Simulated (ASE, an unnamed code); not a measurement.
# Structural relaxation of CsCa2Ta3O10 (P4/mmm) (64 atoms)

Wanted: the relaxed structure of CsCa2Ta3O10 (P4/mmm) (64 atoms) and its electronic structure.

Program: the unnamed code. Level of theory: Kohn-Sham DFT, PBEsol, PAW (set soft_2), plane waves. Results are calculated unless marked as measured.

This is a report of a sequence of runs, with most program output left out.

### 1. Starting point

The cell holds 64 atoms: 4 Cs, 8 Ca, 12 Ta and 40 O. Cell: a = 7.732 Å, b = 7.732 Å, c = 15.254 Å, α = 90.0°, β = 90.0°, γ = 90.0°. It derives from CsCa2Ta3O10 (P4/mmm), repeated 2×2×1. CsCa2Ta3O10, space group P4/mmm, structure from the Crystallography Open Database, 2 x 2 x 1 conventional cells; every coordinate displaced by a Gaussian of 0.04 Å.

Limits known from the start: Sampling is at Γ alone, for a cell whose shortest periodic width is 8 Å. The levels lack spin–orbit coupling, which is large for the heavy elements here.

### 2. Single point at the start

A single point comes first, to see the forces before anything moves.

File input.yaml:

```yaml
crystal:
  lattice:
    - [7.7318, 0.0, 0.0]
    - [0.0, 7.7318, 0.0]
    - [0.0, 0.0, 15.2538]
  atoms:
    - { symbol: Cs, position: [0.26048, 0.24589, 0.50391] }
    - { symbol: Ca, position: [0.24665, 0.24657, 0.14422] }
    - { symbol: Ca, position: [0.24922, 0.24177, 0.85709] }
    - { symbol: Ta, position: [0.00238, 0.00295, 0.99777] }
    - { symbol: Ta, position: [0.00815, 0.00274, 0.27869] }
    - { symbol: Ta, position: [0.00279, 0.00529, 0.72164] }
    - { symbol: O, position: [0.00878, 0.24712, 0.25204] }
    - { symbol: O, position: [0.2503, 0.99845, 0.25447] }
[... 52 atom lines left out ...]
    - { symbol: O, position: [0.49497, 0.49023, 0.38975] }
    - { symbol: O, position: [0.50347, 0.49683, 0.60455] }
    - { symbol: O, position: [0.49642, 0.74667, 0.99599] }
    - { symbol: O, position: [0.74375, 0.49843, 0.99974] }
kpoints:
  mp_grid: { grid: [1, 1, 1] }
hamiltonian:
  xc: pbesol
scf:
  occupations: { method: gaussian, width: 0.025 }
output:
  forces: true
  stress: true
  populations: true
  dos:
    method: { smearing: { sigma: 0.1 } }
    de: 0.1
    projected: { site_lists: { Ca: [Ca], Cs: [Cs], O: [O], Ta: [Ta] } }
  eigenvalues: true
```

The run is started by

```bash
> dft run input.yaml --threads 4 --pin off --max-ram 8192MiB --backend cpu --events-out ev --progress --plain --runs-dir out
```

It took 22 s on 4 threads of Arm Neoverse N1, shared host; peak memory 1.2 GiB; 84 s of CPU time.

Numbers from this run:

```yaml
free_energy: -176884.9037 eV
free_energy_per_atom: -2763.8266 eV/atom
scf_cycles: 11
pressure: 7.051 GPa
r_m_s_force_component: 1.296 eV/Å
longest_force: 6.108 eV/Å
fermi_energy: 8.972 eV
spacing_of_highest_filled_and_lowest_empty_level: 2.058 eV
spilling_of_the_projection: 0.007555
```

The r.m.s. force component of 1.3 eV/Å and the pressure of 7.1 GPa set the starting point.

Neighbours are counted within 2.76 Å (O-Ta), 3.22 Å (O-Ca), 3.68 Å (O-Cs).

Length of the force by element and coordination:

```
element  coordination  atoms  mean length of the force (eV/Å)  spread  least   most
     Ca           all      8                            0.580   0.266  0.187  0.957
     Cs           all      4                            0.151  0.0349  0.102  0.185
      O           all     40                             1.90    1.20  0.312   6.11
      O             4     16                             2.01   0.794   1.16   3.99
      O             5      8                             2.57    1.84  0.313   6.11
      O             6     16                             1.45   0.920  0.312   2.90
     Ta           all     12                             3.02   0.846   1.77   4.62
```

### 3. Cell and atoms relaxed

Cell and atoms are freed together, to release stress as well as forces.

input.yaml, the sections that differ from step 2:

```yaml
output:
  forces: true
relax:
  f_tol: 0.03
  max_steps: 200
  cell: {}
# crystal, kpoints, hamiltonian, scf: as in step 2
```

Elapsed: 6.4 min, on 4 threads; peak memory 1.2 GiB.

Step by step (22 of 27):

```
step  energy less that of the first step (eV)  largest force component (eV/Å)  pressure (GPa)  volume (Å³)
   1                                   0.0000                          6.1072            7.05       911.88
   2                                  -3.5690                          1.8724           -0.70       923.89
   3                                  -4.2811                          0.7679           -0.92       931.41
   5                                  -5.5399                          0.9800           -0.01       917.01
   6                                  -6.1595                          0.8597            0.13       912.88
   7                                  -6.7061                          0.6330            0.04       909.07
   8                                  -7.2036                          0.4363           -0.08       905.96
  10                                  -7.8518                          0.5753           -0.25       904.01
  11                                  -8.0243                          0.5250           -0.03       902.25
  12                                  -8.2780                          0.2354            0.15       899.32
  13                                  -8.4134                          0.2543            0.05       899.97
  15                                  -8.4862                          0.1639           -0.09       904.11
  16                                  -8.5705                          0.2176            0.15       903.14
  17                                  -8.5726                          0.2916            0.06       904.47
  18                                  -8.6389                          0.1368           -0.10       904.86
  20                                  -8.6585                          0.0567            0.06       904.16
  21                                  -8.6565                          0.0549            0.01       904.81
  22                                  -8.6571                          0.0420            0.03       904.54
  23                                  -8.6576                          0.0318            0.00       904.87
 25*                                  -8.6408                          0.0069           -0.02       904.30
  26                                  -8.6407                          0.0114            0.02       904.59
 27*                                  -8.6415                          0.0114            0.02       904.59
```

Relaxation steps marked * repeat the geometry before them on a plane-wave basis chosen anew for their cell, so energy and pressure can jump there. Other such steps can lie between the rows shown. Relaxation step 22 was tried and not accepted.

```
     cell as run  before   after  change
           a (Å)   7.732   7.681  -0.7 %
           b (Å)   7.732   7.589  -1.8 %
           c (Å)  15.254  15.518  +1.7 %
           α (°)   90.00   89.72  -0.3 %
volume (Å³/atom)   14.25   14.13  -0.8 %
```

The atoms that moved most (Å, as changes of fractional coordinates times the final cell):

```
atom      dx      dy      dz  length
 O31  -0.811  -0.009  -0.165   0.828
 O47  -0.690   0.035   0.200   0.719
 O16  -0.094  -0.622   0.308   0.700
 O32  -0.081   0.305  -0.610   0.687
 O48  -0.019   0.614  -0.297   0.683
 O64  -0.034  -0.333   0.592   0.680
 O59  -0.491   0.267  -0.118   0.572
 O27   0.385   0.374  -0.058   0.540
```

The relaxation changed the energy by -135 meV/atom, and atoms moved by 0.34 Å r.m.s., 0.83 Å at most.

### 4. Local order after relaxation

Bonds before and after, by the cutoffs listed below:

```
pair  bonds before  bonds after  mean before (Å)  mean after (Å)  spread before (Å)  spread after (Å)
O-Ta            72           72            1.972           2.023              0.159             0.193
O-Ca            96           74            2.748           2.550              0.164             0.197
O-Cs            32           32            3.187           3.177              0.067             0.230
```

Density 6.73 g/cm³, 14.13 Å³ an atom.

g(r), total and by pair (bins of 0.2 Å):

```
r (Å)  total   O-O  O-Ta  O-Ca  O-Cs  Ta-Ta  Ta-Ca
 1.70   0.45  0.00  1.91  0.00  0.00   0.00   0.00
 1.90   1.66  0.00  7.11  0.00  0.00   0.00   0.00
 2.10   0.83  0.00  3.56  0.00  0.00   0.00   0.00
 2.30   0.70  0.00  0.00  4.49  0.00   0.00   0.00
 2.50   0.96  0.00  0.95  4.69  0.00   0.00   0.00
 2.70   2.23  4.71  0.00  2.48  0.00   0.00   0.00
 2.90   1.25  2.77  0.00  1.07  0.00   0.00   0.00
 3.10   0.95  1.17  0.00  0.24  5.80   0.00   0.00
 3.30   0.77  0.48  0.00  1.23  0.00   0.00   8.35
 3.50   0.87  0.44  0.12  0.75  1.41   0.00   8.83
 3.70   0.57  0.26  0.23  0.17  0.00   3.58   2.84
 3.90   1.05  1.26  0.88  0.00  0.58   4.67   0.00
 4.10   0.68  0.43  2.15  0.00  0.00   0.00   0.00
 4.30   1.80  1.31  3.38  0.48  1.46   2.12   0.00
 4.50   1.40  0.85  1.95  2.47  1.77   0.00   0.00
 4.70   1.12  1.12  0.61  3.46  0.00   0.00   0.00
 4.90   0.73  0.85  0.44  1.89  0.00   0.00   0.00
 5.10   0.97  1.63  0.64  0.87  0.00   0.00   0.00
 5.30   0.63  0.98  0.31  0.48  0.00   2.08   0.00
 5.50   1.00  1.33  1.04  0.37  0.60   2.03   0.00
 5.70   1.48  1.40  2.12  0.77  1.68   2.73   0.00
 5.90   1.03  0.71  1.41  0.97  2.07   2.06   0.00
 6.10   0.92  1.21  0.59  0.86  1.45   0.00   0.99
 6.30   0.86  0.56  0.91  0.88  1.49   0.00   3.76
 6.50   0.91  0.71  0.50  0.72  1.71   0.00   5.64
 6.70   0.80  0.88  0.43  0.40  0.91   0.00   1.28
 6.90   1.17  0.82  1.48  1.27  0.66   3.16   0.46
 7.10   1.42  1.54  0.86  2.33  0.54   0.61   1.49
```

Bonds by pair of elements; cutoffs follow the first minimum of g(r), held within bounds set by covalent radii, and pairs that aren't listed don't count as bonded:

```
pair A-B  cutoff (Å)  bonds  mean length (Å)  spread (Å)  shortest (Å)  B about A  A about B
    O-Ta        2.76     72             2.02       0.193          1.78        1.8          6
    O-Ca        3.12     74             2.55       0.197          2.28       1.85       9.25
    O-Cs        3.63     32             3.18        0.23          3.01        0.8          8
```

How many atoms have how many bonded neighbours:

```
element  mean   4   5   6  8  9  11
     Ca  9.25   0   0   0  2  4   2
     Cs     8   0   0   0  4  0   0
      O  4.45  22  18   0  0  0   0
     Ta     6   0   0  12  0  0   0
```

Bond angles, per cent of each kind in bins of 5°:

```
angle (°)  O-Ta-O  Ca-O-Ta  O-Cs-O  Ca-O-Ca
    60–65     0.0      0.0     7.1      0.0
    65–70     0.0      0.0    18.8      0.0
    70–75     7.8      0.0     6.2      0.0
    75–80    12.2      4.0     7.1      0.0
    80–85    11.1      8.1     0.0      0.0
    85–90    17.8      9.5     3.6     11.5
    90–95     7.8     17.6     0.0     19.2
   95–100     3.3     32.4     8.9     11.5
  100–105    14.4     12.2     5.4     19.2
  105–110     5.6     10.8     0.0      7.7
  110–115     0.0      4.0    14.3      3.9
  115–120     0.0      1.4    14.3      0.0
  120–125     0.0      0.0     0.0      7.7
  125–130     0.0      0.0     0.0      0.0
  130–135     0.0      0.0     0.0      0.0
  135–140     0.0      0.0     0.0      0.0
  140–145     0.0      0.0     0.0      0.0
  145–150     3.3      0.0     0.0      0.0
  150–155     5.6      0.0     0.0      0.0
  155–160     2.2      0.0     0.0     15.4
  160–165     0.0      0.0     0.0      0.0
  165–170     0.0      0.0     4.5      3.9
  170–175     2.2      0.0     2.7      0.0
  175–180     6.7      0.0     7.1      0.0
```

Bond angles (no mean is given where the spread exceeds 20°):

```
  angle  count  mean (°)  spread (°)
 O-Ta-O    180         -           -
Ca-O-Ta    148      96.5         8.6
 O-Cs-O    112         -           -
Ca-O-Ca     52         -           -
```

Bond length by coordination (bonds to H left out):

```
element  coordination  atoms  mean bond length (Å)
     Ca             8      2                  2.46
     Ca             9      4                  2.52
     Ca            11      2                  2.66
      O             4     22                  2.26
      O             5     18                  2.64
```

For some of the pairs, g(r) has its first main peak near 2.77 Å (O-O), 1.97 Å (O-Ta), 2.40 Å (O-Ca), 3.05 Å (O-Cs), 3.81 Å (Ta-Ta) and 3.41 Å (Ta-Ca). Counting bonds as in the table, 50 % of Ca atoms have 9, all Cs atoms have 8, 55 % of O atoms have 4 and all Ta atoms have 6 bonded neighbours.

### 5. Single point at the relaxed geometry

One more single point at the end of the walk gives the fuller output and checks the residual forces.

File input.yaml:

```yaml
crystal:
  lattice:
    - [7.68082, -1.0e-05, 0.0002]
    - [-1.0e-05, 7.58933, 0.01916]
    - [0.0004, 0.03779, 15.51831]
  atoms:
    - { symbol: Cs, position: [0.25232, 0.27847, 0.49468] }
    - { symbol: Ca, position: [0.25051, 0.28303, 0.14444] }
    - { symbol: Ca, position: [0.26104, 0.25687, 0.86202] }
    - { symbol: Ta, position: [0.01229, 0.99285, 0.00186] }
    [... 54 atom lines left out ...]
    - { symbol: O, position: [0.43908, 0.52951, 0.11968] }
    - { symbol: O, position: [0.54518, 0.45498, 0.87903] }
    - { symbol: O, position: [0.53052, 0.48048, 0.3925] }
    - { symbol: O, position: [0.47256, 0.52103, 0.60501] }
    - { symbol: O, position: [0.523, 0.74801, 0.97858] }
    - { symbol: O, position: [0.73932, 0.45439, 0.03797] }
kpoints:
  mp_grid: { grid: [1, 1, 1] }
hamiltonian:
  xc: pbesol
scf:
  occupations: { method: gaussian, width: 0.025 }
output:
  forces: true
  stress: true
  populations: true
  dos:
    method: { smearing: { sigma: 0.1 } }
    de: 0.1
    projected: { site_lists: { Ca: [Ca], Cs: [Cs], O: [O], Ta: [Ta] } }
  eigenvalues: true
  write_density: true
  write_potential: true
  volumetric_format: npy
  elf: true
```

Elapsed: 23 s, on 4 threads; peak memory 1.2 GiB; 87 s of CPU time.

Numbers from this run:

```
free energy                                      : -176893.5453 eV
free energy per atom                             : -2763.9616 eV/atom
SCF cycles                                       : 11
pressure                                         : 0.01678 GPa
r.m.s. force component                           : 0.00389 eV/Å
longest force                                    : 0.0136 eV/Å
Fermi energy                                     : 9.048 eV
gap (highest filled to lowest empty level) : 2.958 eV
spilling of the projection                       : 0.007601
```

Löwdin charges by element and coordination (they lack the spilled electrons, 0.061 e an atom on average):

```
element  coordination  atoms  mean charge (e)  spread   least    most
     Ca           all      8             1.71  0.0018    1.71    1.71
     Ca             8      2             1.71       0    1.71    1.71
     Ca             9      4             1.71  8.0e-4    1.71    1.71
     Ca            11      2             1.71       0    1.71    1.71
     Cs           all      4            0.866  3.0e-4   0.865   0.866
      O           all     40           -0.801  0.0706  -0.935  -0.715
      O             4     22           -0.792  0.0354  -0.836  -0.739
      O             5     18           -0.811  0.0967  -0.935  -0.715
     Ta           all     12             1.57  0.0185    1.54    1.58
```

Density of states as counts of states in windows of 1 eV (from the Fermi level), total and the larger projections:

```
from (eV)  to (eV)  total   O p  Ta d  Cs p   O s
      -18      -17   34.2   0.1   2.1   0.0  28.5
      -17      -16   24.9   0.1   1.5   0.1  21.2
      -16       -8    0.0   0.0   0.0   0.0   0.0
       -8       -7   13.9   1.0   0.2  12.6   0.0
       -7       -6   38.0  19.8   6.2   9.7   0.1
       -6       -5   23.3  16.1   5.8   0.2   0.3
       -5       -4   46.8  34.4  10.1   0.4   0.4
       -4       -3   46.4  38.8   4.2   0.1   0.9
       -3       -2   61.0  54.9   3.0   0.6   0.5
       -2       -1   34.5  33.0   0.3   0.2   0.1
       -1        1    0.0   0.0   0.0   0.0   0.0
        1        2    4.0   0.1   3.9   0.0   0.0
        2        3    5.4   1.1   4.0   0.0   0.0
        3        4   25.6   5.6  15.9   0.0   0.6
        4        5   40.1   9.9  23.0   0.0   0.9
```

Between -26 and -18 eV lie 77 more states.

The stored curve holds about 400 of the 512 electrons; the rest, give or take the few that broadening carries across the Fermi level, lie in deeper levels below its range.

The levels nearest the highest filled one (over half full), pooled over k-points and spins:

```
level less the highest filled one (eV)  occupation
                                -0.111           2
                                -0.106           2
                                -0.061           2
                               -0.0341           2
                               -0.0037           2
                                     0           2
                                  2.96           0
                                  2.96           0
                                  4.34           0
                                  4.40           0
                                  4.43           0
                                  4.71           0
```

ELF in the bc plane at fractional x = 0.239, with atoms of Cs and Ca and O within 0.2 Å of it. It is the smooth field of the valence electrons, not physical close to the nuclei.

Ten even steps from '0' (0.01) to '9' (0.88), each cell a mean:
```
520000002785785014787
000023212688873122111
000599972134314899610
001699982122017999820
320156524888721565223
885100038857950001588
796200026888730002797
764100001222100001467
100000000000000000001
000134420000002565310
003899997200159999973
017983379820499513996
016984379820389757994
001589997300047998730
000013320000001221000
000000001232100000000
442100036888740000124
888400048857851000378
688401114788621221278
874168973111027998326
100499996000039999600
200157762000003664233
740000000001000026888
851011000367752038857
```
Columns run along b (7.6 Å), rows up along c (15.5 Å). Atoms in or near the plane, at fractional coordinates: Cs at (0.28, 0.49), Ca at (0.28, 0.14), Ca at (0.26, 0.86), O at (0.02, 0.23), O at (0.98, 0.73), O at (0.92, 0.02), Cs at (0.78, 0.50), Ca at (0.76, 0.15), Ca at (0.78, 0.86), O at (0.49, 0.26), O at (0.50, 0.77), O at (0.55, 0.96).

(Part 1 of 2 ends here.)

[Logs are printed without paths, hosts, clocks, repeated set-up lines and the standing remarks that a program may print on its own settings, such as how far it seeks lower states.]

[Hosts, paths, dates, database ids (printed as entryN), source tags and the programs' standing remarks are cut or masked in the printed files.]
